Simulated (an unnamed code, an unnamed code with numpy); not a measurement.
## GaSb: pressure against V/V0, fitted and tested on a withheld row

The database entry behind the starting cell differs from later determinations by our own check (about 0.4 % long), so it need not match the best structure at ambient conditions.

System: GaSb, 1 Ga and 1 Sb in the cell, space group F-43m. Cell as run: a = 4.337, b = 4.337, c = 4.337 Å, angles 60.0, 60.0, 60.0°, 2 atoms. From the study “GaSb: band edges against volume”.

Method: DFT r2SCAN, spin-orbit coupling, plane waves, PAW; PAW set soft_1 (unnamed code). Settings shared by all rows: cutoff 500 eV, 8×8×8 k-mesh, Gaussian occupations. A parabola through the 4 volumes nearest rest with the conduction minimum at Γ gives dE_g/dlnV = -7.50 eV at V/V0 = 1, and the pressures give a bulk modulus of 53 GPa there, so the gap moves by 141 meV/GPa. Semilocal functionals usually give gaps that are too small, and light masses that are too light along with them.

Symmetry fixes shape and sites; hole masses are thermal values and scatter by a few per cent.

Results; the value marked ? is withheld:

```
V/V0  pressure (GPa)
0.88               ?
0.91            6.25
0.94            3.80
0.96            2.39
0.98            1.12
   1            0.00
1.02           -1.00
1.04           -1.82
1.06           -2.62
```

**Question.** Fit the rows given and predict the pressure at V/V0 = 0.88.

**Law.** The bulk modulus is B = −dP/d ln V, and it changes with volume, so the pressure is fitted as a parabola in u = ln(V/0.98). In symbols, P = c0 + c1 u + c2 u², with pressure in GPa.

**Fit.** Least squares on 8 rows gives c0 = 1.1234, c1 = -58.5603 and c2 = 141.926.

```
V/V0          u  computed     fit  computed − fit
0.91  -0.074108      6.25   6.243           0.007
0.94  -0.041673      3.80   3.810          -0.010
0.96  -0.020619      2.39   2.391          -0.001
0.98          0      1.12   1.123          -0.003
   1   0.020203      0.00  -0.002           0.002
1.02   0.040005     -1.00  -0.992          -0.008
1.04   0.059423     -1.82  -1.855           0.035
1.06   0.078472     -2.62  -2.598          -0.022
```

At V = 0.98, where u = 0, the slope gives B = −dP/d ln V = 58.6 GPa. The fit crosses zero pressure at u = 0.0202, V = 1.

**Prediction.** At V/V0 = 0.88, u = -0.10763, so the law predicts 9.070 GPa. The computed value is 9.15 GPa, 0.080 above the prediction (0.9 % of it). The row lies beyond the fitted rows, so this is an extrapolation. The miss is 5.1 times the rms residual of the fit, 0.016.

Measured cost of this study's runs, whether or not they are used above (unnamed code, r2SCAN, spin-orbit, GaSb, 2 atoms, cutoff 500 eV), all on 4 threads of AMD EPYC (Zen 3), shared host:

| run | k-mesh | dense mesh | runs | wall time |
| --- | --- | --- | --- | --- |
| SCF | 6×6×6 | – | 1 | 11 s |
| cell relaxation | 8×8×8 | – | 2 | 34 to 57 s each |
| SCF | 8×8×8 | – | 9 | 12 to 19 s each |
| SCF, dense-mesh levels and bands, from a saved state | 8×8×8 | 12×12×12 | 9 | 38 to 48 s each |
| SCF and states at listed k-points, from a saved state | 8×8×8 | – | 14 | 17 to 79 s each |

Each time is that of one step. Some steps read the files of earlier runs, which need not all be listed here.

[Launcher and loader lines and one remark on files are left out of these logs.]

[Logs are printed without paths, hosts, clocks, repeated set-up lines and the standing remarks that a program may print on its own settings, such as how far it seeks lower states.]

[Hosts, paths, dates, database ids (printed as entryN), source tags and the programs' standing remarks are cut or masked in the printed files.]
